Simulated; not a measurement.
# Bands by layer and vacuum level of monolayer TiClO, part 3 of 4

Wanted: the bands by layer, the work function or ionisation potential, and valence spectra of monolayer TiClO.

DFT, PBEsol, plane-wave PAW, default files, scalar-relativistic.

So far, work function, upper face (eV): step 3 (relaxation) 5.12.

**4. Layer-resolved bands, DOS and potential (continued)**

A(k,E), total, spin up over k along the path and E. Zero: Fermi level.

Values in eV⁻¹, 12 rows by 16 columns, each cell a mean:
```
2.3 2.3 2.6 2.4 2.0 1.4 0.6 1.1 1.4 1.5 1.3 0.6 0.5 0.9 0.9 2.0
3.8 3.1 3.0 2.8 2.4 2.3 2.8 3.2 3.0 3.5 4.1 5.5 5.9 3.9 3.6 3.9
0.4 1.1 1.4 1.9 2.2 2.2 2.3 1.5 1.8 2.2 2.0 0.8 0.4 1.9 0.5 0.3
1.4 1.9 1.9 1.7 2.0 2.1 1.3 1.0 0.5 0.2 0.1 0.1 0.1 0.2 1.9 1.5
0.8 0.4 0.3 0.3 0.3 0.2 0.1 0.1 0.1 0.1 0.1 0.1 0.1 0.1 0.1 0.7
0.1 0.1 0.1 0.1 0.2 0.2 0.2 0.1 0.1 0.1 0.1 0.1 0.1 0.1 0.1 0.1
2.0 1.5 1.3 1.9 3.0 3.3 3.1 2.8 2.3 0.8 0.5 1.1 1.4 1.8 2.1 2.1
1.8 2.9 3.4 3.9 2.6 2.2 1.8 1.8 2.3 4.2 3.7 1.8 1.0 0.7 0.6 1.5
3.0 2.9 3.0 2.0 2.2 1.8 1.8 2.1 2.0 1.6 2.3 2.1 2.2 2.7 3.9 3.2
3.5 3.3 2.5 1.9 1.7 1.9 1.6 0.5 0.4 0.4 1.3 3.6 4.1 3.7 2.5 3.3
3.0 2.7 3.1 3.5 3.7 3.4 3.6 3.9 4.0 3.7 3.2 2.5 2.3 2.4 2.6 3.1
0.3 0.2 0.2 0.2 0.3 0.8 1.4 1.6 1.6 2.0 1.4 0.5 0.3 1.4 1.7 0.4
```
Columns: k along the path (Å⁻¹) from 0 to 3.56 (not evenly spaced); rows upwards: E (eV) from -7.7 to 2.63.

A(k,E), total, spin dn over k along the path and E. Zero: Fermi level.

Ten even steps from '_' (0.0 eV⁻¹) to '@' (6.5 eV⁻¹), each cell a mean:
```
++==------------::::--____________..::::..______________--++
..::========------::....::--==========--........::====--....
******++++==----------====++**********##%%@@@@@@##====++****
==--::..::--========----::::..__....::--********##==----====
____..::::..::--====----==::____::==++--..______..--..______
________::==--..______::..::==++--..______________..==______
__..::--::....--======::::..__________________________==::__
====--::............____________________________________--==
____________________________________________________________
____________________________________________________________
____________________________________________________________
......________..------------::::________________________....
====------==####****##****++++****--....::========++++++++++
__..--******++++++==::::::::----++**++++--......____________
++++--..::==++--....::--::......--**##++++==::........--++++
++++----++++----====::::--======--..::==....--======++##**++
..::++**==..______..::________________..====::..::++==..__..
**========------------==..______________..==##%%##==----++**
++++++--==++****##**++++**++++++++++++++++----::--==**##**++
++++++++========------++++++++++++======++++++++++==::..--++
________________....::::::::......::::....__________::==::..
______________________..::::------====--..________==--______
```
Columns: k along the path (Å⁻¹) from 0 to 3.56 (not evenly spaced); rows upwards: E (eV) from -7.7 to 2.63.

A(k,E), top over k along the path and E. Zero: Fermi level.

Ten even steps from '_' (0.02 eV⁻¹) to '@' (4.17 eV⁻¹), each cell a mean:
```
..______........__________________________________________..
____________________________________________________________
..........__________________________..............______....
____________..........__________________..........__________
________________......__..________......____________________
__________....______________......__________________________
________________......________________________________..____
......__________________________________________________....
____________________________________________________________
____________________________________________________________
____________________________________________________________
......________::==============--______________________......
**++++====**%%@@%%%%@@%%########%%==::::--++******##********
__..--######******++--------====**%%##**==::......__________
====--..::++++--....--==--::....==##@@****++::::::::::--==++
====--::==--....--------==******==..--++::::==********++====
____::==--____________________________::****--::--==--______
..::----....______________________________::++##++----::::..
++==::____............____________............__..::----==++
................______..........................________....
______________________________________________________..____
____________________________________________________________
```
Columns: k along the path (Å⁻¹) from 0 to 3.56 (not evenly spaced); rows upwards: E (eV) from -7.7 to 2.63.

A(k,E), middle over k along the path and E. Zero: Fermi level.

Ten even steps from '_' (0.0 eV⁻¹) to '@' (11.6 eV⁻¹), each cell a mean:
```
++==------------::::::____________....::..______________--++
..::--======------::....::--==========--........::====--....
******++++==----------====++**********##%%@@@@@@##======++**
==--::....::--====------::::..__....::--++******##==------==
____..::::..::----------==::____..====--..______..--..______
________::==--..______::..::====--..______________..==______
__..::--::....::--====::....__________________________==::__
==--::..............____________________________________--==
____________________________________________________________
____________________________________________________________
____________________________________________________________
____________________________________________________________
____________......................__________________________
____..::::..........____________......______________________
::::..____....____________________........____________..::::
--::::::----::::::::______________________________....------
..::====::..______..::____________________________::::______
++--::::----::::::----==..______________..::--==--::..::==++
::::----==++********++++##++++++==========--::::::::==++--::
============----------====++==++====--====++++++++==::..--==
________________....::..::::........::....__________::==::__
______________________..::::------====--..________==--______
```
Columns: k along the path (Å⁻¹) from 0 to 3.56 (not evenly spaced); rows upwards: E (eV) from -7.7 to 2.63.

Peaks of A(k,E) at the labelled points: for each region the eleven nearest the zero at most, each over 6 % of that point's highest, and the highest may be left out; weight and spread sum the levels within three half widths or 0.3 eV, so near peaks share levels. Peaks of the spectral function, the first 40 of 105 rows:

```csv
point,weight on,E (eV),A (1/eV),weight near the peak,rms spread of levels (eV)
X,total,-6.68,16.27,4,0
X,total,-6.02,16.78,4,0
X,total,-5.6,16.55,4,0
X,total,-4.62,16.66,4,0
X,total,-4.24,16.65,4,0
X,total,-3.14,16.11,4,0
X,total,-0.76,15.89,4,0
X,total,1.2,16.45,4,0
X,total,1.64,16.59,4,0
X,total,2.46,16.13,4,0
X,top,-6.68,1.523,0.359,0
X,top,-6.02,5.566,1.384,0
X,top,-5.6,0.561,0.079,0
X,top,-4.62,4.402,1.06,0
X,top,-4.24,4.607,1.111,0
X,top,-3.14,6.782,1.694,0
X,top,-0.76,1.751,0.439,0
X,top,1.2,0.883,0.211,0
X,top,1.64,1.094,0.264,0
X,top,2.46,1.069,0.265,0
X,middle,-6.68,13.19,3.274,0
X,middle,-6.02,5.62,1.224,0
X,middle,-5.6,15.41,3.838,0
X,middle,-4.62,7.809,1.868,0
X,middle,-4.24,7.398,1.77,0
X,middle,-3.14,2.529,0.608,0
X,middle,-0.76,12.34,3.109,0
X,middle,1.2,14.63,3.566,0
X,middle,1.64,14.35,3.459,0
X,middle,2.46,13.96,3.461,0
Γ,total,-3.2,10.92,4,0.069
Γ,total,-2.74,8.537,2,0
Γ,total,-0.64,8.724,4,0.133
Γ,total,-0.38,8.725,4,0.133
Γ,total,0.64,10.18,4,0.075
Γ,total,0.78,10.33,4,0.075
Γ,total,1.14,8.766,2,0
Γ,total,1.62,8.619,2,0
Γ,total,2.12,8.526,2,0
Γ,top,-4.48,3.236,1.009,0.116
```

The DOS has structure finer than the step of the table below, so its rows give means over 1 eV, whole bins alone (the curve runs from -22.3 to 2.38 eV). Peaks (eV: height): total -6.6: 8.29, -6.1: 7.54, -3.3: 10.3, 1.8: 11.2; Cl 3p -5.8: 1.80, -4.3: 5.57, -3.3: 8.45; O 2p -7.7: 2.50, -7.2: 2.05, -6.6: 5.53, -6.1: 4.89; Ti 3d -6.1: 1.62, 0.0: 3.48, 1.3: 6.62, 1.8: 9.89; Ti 4s -20.1: 0.389, -15.9: 0.436, -7.7: 0.374, -7.2: 0.229.

* holds the states left over by the projection beside any projected weight of its own. DOS against E, zero at the Fermi level; means over each step; 7 of 8 lines; values in states/eV/cell:

```csv
E (eV),total,Cl 3p,O 2p,Ti 3d,Ti 4s,Ti 4p*,Cl 3s
-21,0.0885,9.4e-5,4.0e-4,0.00228,0.0234,0.00126,1.2e-4
-20,3.62,0.00281,0.0116,0.282,0.279,0.0882,0.00124
-19,0.295,2.3e-4,8.7e-4,0.0166,0.00593,0.0103,1.9e-5
-18,0,0,0,0,0,0,0
-17,0,0,0,0,0,0,0
-16,3.71,0.0173,0.00811,0.114,0.162,0.0148,3.37
-15,0.288,0.00140,4.3e-4,0.0120,0.00236,0.00107,0.270
-14,0,0,0,0,0,0,0
-13,0,0,0,0,0,0,0
-12,0,0,0,0,0,0,0
-11,0,0,0,0,0,0,0
-10,0,0,0,0,0,0,0
-9,0,0,0,0,0,0,0
-8,1.18,0.0345,0.768,0.235,0.117,0.0116,0.00760
-7,3.98,0.326,2.62,0.757,0.146,0.0749,0.0274
-6,6.12,0.944,3.81,1.13,0.0797,0.0972,0.0303
-5,3.53,1.92,1.05,0.443,0.0353,0.0500,0.0153
-4,5.24,3.96,0.726,0.387,0.0506,0.0547,0.0373
-3,3.96,3.27,0.412,0.230,0.00740,0.0288,0.00481
-2,5.5e-4,4.4e-4,8.3e-5,2.1e-5,0,5.4e-6,0
-1,0.678,0.0822,0.0436,0.544,0.00125,0.00578,2.1e-4
0,2.57,0.152,0.224,2.15,0.0107,0.0300,0.00365
1,5.17,0.269,0.345,4.47,0.0178,0.0553,0.00633
```

Simulated valence spectra by photon energy, shown to 13 eV, since a deeper line would dwarf them at some energies; the 100 % can be that line's tail at the edge; this run's widths, added to any smearing of the DOS itself: Gaussian 0.15 eV, Lorentzian 0.1 eV. Intensity against binding energy, zero at the Fermi level; values in % of the maximum within 13 eV:

```csv
binding energy (eV),21.2 eV,150 eV,1486.7 eV,8047.8 eV
-1.0,0.226,0.431,0.190,0.275
-0.5,0.467,1.05,0.343,0.405
0.0,9.48,25.9,5.65,4.39
0.5,13.1,35.1,8.24,5.90
1.0,1.57,3.54,1.13,0.992
1.5,0.683,1.01,0.615,0.750
2.0,0.978,1.17,0.939,1.12
2.5,2.81,2.97,2.76,2.91
3.0,32.7,32.7,32.7,31.5
3.5,85.5,86.7,85.8,88.0
4.0,47.1,49.1,46.7,56.8
4.5,59.6,64.2,62.8,85.7
5.0,35.1,43.1,28.5,32.3
5.5,27.9,37.5,18.9,24.6
6.0,57.1,86.0,30.1,42.1
6.5,49.4,78.0,24.1,43.8
7.0,19.0,30.1,10.5,25.8
7.5,12.5,20.6,7.10,23.1
8.0,7.02,11.7,3.82,13.0
8.5,0.721,1.13,0.520,1.50
9.0,0.384,0.594,0.345,1.05
9.5,0.260,0.405,0.287,0.965
10.0,0.193,0.309,0.265,0.992
10.5,0.150,0.252,0.263,1.09
11.0,0.121,0.217,0.277,1.24
11.5,-,0.197,0.307,1.48
12.0,-,0.189,0.358,1.84
12.5,-,0.192,0.440,2.38
```

Maxima picked by a test of local sharpness, so broad peaks and shoulders can be missing; peaks within 0.45 eV of a curve's cut are left out. Valence peaks, by row:

```csv
photon energy (eV),binding energy (eV),height (% of the maximum within 13 eV),main shell,its share (%)
21.2,7.75,19.02,O 2p,78.27
21.2,7.25,18.71,O 2p,76.48
21.2,6.65,54.79,O 2p,71.22
21.2,5.9,57.77,O 2p,59.05
21.2,4.3,70.68,Cl 3p,85.57
21.2,3.35,100,Cl 3p,89.65
21.2,0.55,13.66,Ti 3d,67.31
21.2,0.1,12.6,Ti 3d,70.58
150,19.75,87.23,O 2s,92.13
150,15.85,69.83,Cl 3s,92.75
150,7.75,31.83,O 2p,64.01
150,7.25,30.4,O 2p,64.41
150,6.65,86.69,O 2p,61.6
150,6.05,86.56,O 2p,58.1
150,4.3,74.46,Cl 3p,72.72
150,3.35,100,Cl 3p,80.26
150,0.55,36.01,Ti 3d,86.93
150,0.1,34.61,Ti 3d,87.52
1487,19.75,183.1,O 2s,97.81
1487,15.85,340.9,Cl 3s,98.1
1487,7.75,10.36,Ti 4s,28.37
1487,7.25,10.59,O 2p,25.79
1487,6.65,27.03,Cl 3p,34.23
1487,5.85,33.85,Cl 3p,58.69
1487,5.25,25.54,Cl 3p,81.68
1487,4.35,73.05,Cl 3p,87.57
1487,3.35,100,Cl 3p,95.1
1487,0.55,8.721,Ti 3d,55.29
1487,0.1,7.483,Ti 3d,62.36
8048,19.75,572.1,O 2s,96.1
8048,15.85,2146,Cl 3s,98.4
8048,7.75,36.2,Ti 4s,66.37
8048,7.25,31.49,Ti 4s,52.99
8048,6.65,50.32,Cl 3s,33.86
8048,5.8,47.93,Cl 3p,39.29
8048,5.25,28.42,Cl 3p,68.43
8048,4.35,97.78,Cl 3p,61
8048,3.35,100,Cl 3p,88.67
8048,0.55,6.062,Cl 3p,51.16
8048,0.1,5.842,Cl 3p,31.38
```

From the Fermi level. The planar mean, electrostatic potential by z:

```csv
z (Å),"planar mean, electrostatic potential (eV)"
0.0,5.22
0.5,5.22
1.0,5.22
1.5,5.22
2.0,5.22
2.5,5.22
3.0,5.22
3.5,5.22
4.0,5.22
4.5,5.22
5.0,5.22
5.5,5.20
6.0,5.09
6.5,4.44
7.0,0.765
7.5,-4.19
8.0,-3.03
8.5,-0.675
9.0,-7.80
9.5,-13.0
10.0,-10.3
10.5,-12.6
11.0,-10.1
11.5,-1.86
12.0,-1.91
12.5,-4.53
13.0,-1.02
13.5,3.95
14.0,5.01
14.5,5.19
15.0,5.22
15.5,5.22
16.0,5.22
16.5,5.22
17.0,5.22
17.5,5.22
18.0,5.22
18.5,5.22
19.0,5.22
19.5,5.22
```

The intensity has structure finer than the step of the table below, so its rows give means over 1 eV, whole bins alone (the curve runs from -22.3 to 1.38 eV). Peaks (eV: height): Cl K-beta -3.4: 99.9; Cl K-beta, E along x -4.8: 72.7, -3.5: 67.7; Cl K-beta, E along y -3.4: 181; Cl K-beta, E along z -4.3: 140; Cl L2,3 -15.8: 99.2.

Shapes are the site's partial DOS without matrix elements, which overweights lines from ligand s bands. Intensity against emission energy less the core level's binding energy, zero at the Fermi level; means over each step; 7 of 10 lines; values in % of the unpolarised maximum:

```csv
emission energy less the core level's binding energy (eV),Cl K-beta,"Cl K-beta, E along x","Cl K-beta, E along y","Cl K-beta, E along z","Cl L2,3",Ti L-alpha,O K
-21,0.112,0.105,0.108,0.123,0.0399,1.18,0.0492
-20,0.159,0.132,0.171,0.174,0.0772,15.5,0.263
-19,0.151,0.140,0.158,0.156,0.0994,2.94,0.0764
-18,0.162,0.163,0.151,0.173,0.217,0.363,0.0440
-17,0.215,0.225,0.174,0.245,1.03,0.435,0.0552
-16,0.470,0.538,0.219,0.652,57.4,6.23,0.223
-15,0.361,0.377,0.243,0.464,10.2,1.93,0.101
-14,0.320,0.328,0.286,0.345,0.353,0.275,0.0957
-13,0.385,0.396,0.352,0.407,0.133,0.239,0.125
-12,0.493,0.509,0.446,0.522,0.0705,0.281,0.175
-11,0.662,0.690,0.587,0.708,0.0444,0.386,0.265
-10,0.951,1.000,0.820,1.03,0.0315,0.623,0.459
-9,1.55,1.62,1.29,1.74,0.0264,1.44,1.13
-8,3.57,3.44,2.90,4.38,0.165,16.2,18.8
-7,11.0,9.58,8.86,14.7,0.518,48.7,59.9
-6,26.2,42.7,10.8,25.2,0.573,70.4,85.6
-5,51.6,69.9,20.3,64.5,0.362,32.6,28.6
-4,86.1,61.7,89.8,107,0.671,26.5,18.2
-3,63.9,48.4,115,28.3,0.104,15.6,9.56
-2,10.7,9.62,16.5,6.01,0.0100,2.88,0.696
-1,4.98,3.20,8.92,2.74,0.0135,36.1,1.38
0,3.42,2.18,5.90,1.88,0.0366,60.6,2.62
```

Window up to 2.4 eV. Shell moments, by row:

```csv
element,shell,occupied states an atom,centre of occupied part (eV),rms width of occupied part (eV),centre up to the window's top (eV),rms width up to the window's top (eV)
Cl,3s,1.883,-15.44,1.885,-15.38,2.149
Cl,3p,5.312,-4.183,1.208,-3.94,1.628
Ti,4s,0.4576,-12.69,6.382,-12.2,6.774
Ti,4p*,0.2263,-8.815,6.34,-6.54,7.014
Ti,3d,2.571,-5.219,4.846,-1.066,4.265
O,2s,1.699,-19.38,2.559,-19.26,3.01
O,2p,4.783,-5.952,1.445,-5.414,2.354
```

The run (SCF, states at listed k-points, fields at the nuclei and DOS, PBEsol, spin-polarised, TiClO, 6 atoms, k-mesh 8×8×1, cutoff 420 eV) took 73 s on 4 threads of Arm Neoverse V2, shared host.

(Continued in part 4 of 4.)

[Logs are printed without paths, hosts, clocks, repeated set-up lines and the standing remarks that a program may print on its own settings, such as how far it seeks lower states.]

[Hosts, paths, dates, database ids (printed as entryN), source tags and the programs' standing remarks are cut or masked in the printed files.]

[Maps of the electrostatic potential energy from the program leave out the sawtooth potential of an applied field or a dipole correction, so their vacuum need not be flat; work functions include it.]
